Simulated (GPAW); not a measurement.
# Calculated records

AlN: plasmons and their dispersion. Symmetry: P6_3mc, No. 186, hexagonal system. The conventional cell has a = 3.113 Å, b = 3.113 Å, c = 4.981 Å, α = 90.00°, β = 90.00°, γ = 120.00°. Nearest to Al lie 4 N at 1.89 Å. Nearest to N lie 4 Al at 1.89 Å. Farther neighbours and most contacts between anions are not listed. The calculation used DFT, PBE, plane-wave PAW (GPAW data sets), scalar-relativistic, RPA, finite momentum transfer (and 3 further levels or steps) in GPAW 26.7.0, with response mesh 15×15×8, line width 0.2 eV, local field cutoff 60 eV, cutoff 500 eV, momentum 0.155 Å⁻¹, RPA kernel in one of its runs. The centre of weight of the strongest loss peak in the window (loss at finite momentum, q = 0.15 per Å) is 21.3 eV and the centre of weight of the strongest loss peak in the window (loss with ALDA, q = 0.15 per Å) is 21.3 eV. It took 4 runs, 18 min in all on 1 thread of Arm Neoverse V1, shared host (the runs of this entry). The centre of weight of the loss peak changes by under 1 % in “loss with ALDA”. At q = 0.16 Å⁻¹ the loss function has distinct maxima near 21.5 eV.  The database entry behind the starting cell differs from later determinations by our own check (inner coordinate u about 0.002 short). The window ends at 36 eV, and stronger loss can lie above it. Excitons are missing, and the PBE gap shifts the onset of loss.

```
Al N
1.0
     3.11300    0.00000    0.00000
    -1.55650    2.69594    0.00000
     0.00000    0.00000    4.98100
Al N
2 2
Direct
  0.66667 0.33333 0.50000
  0.33333 0.66667 0.00000
  0.66667 0.33333 0.88000
  0.33333 0.66667 0.38000
```

[Machine, clock and banner lines and Python warnings are left out of the logs.]

[Logs are printed without paths, hosts, clocks, repeated set-up lines and the standing remarks that a program may print on its own settings, such as how far it seeks lower states.]

[Hosts, paths, dates, database ids (printed as entryN), source tags and the programs' standing remarks are cut or masked in the printed files.]
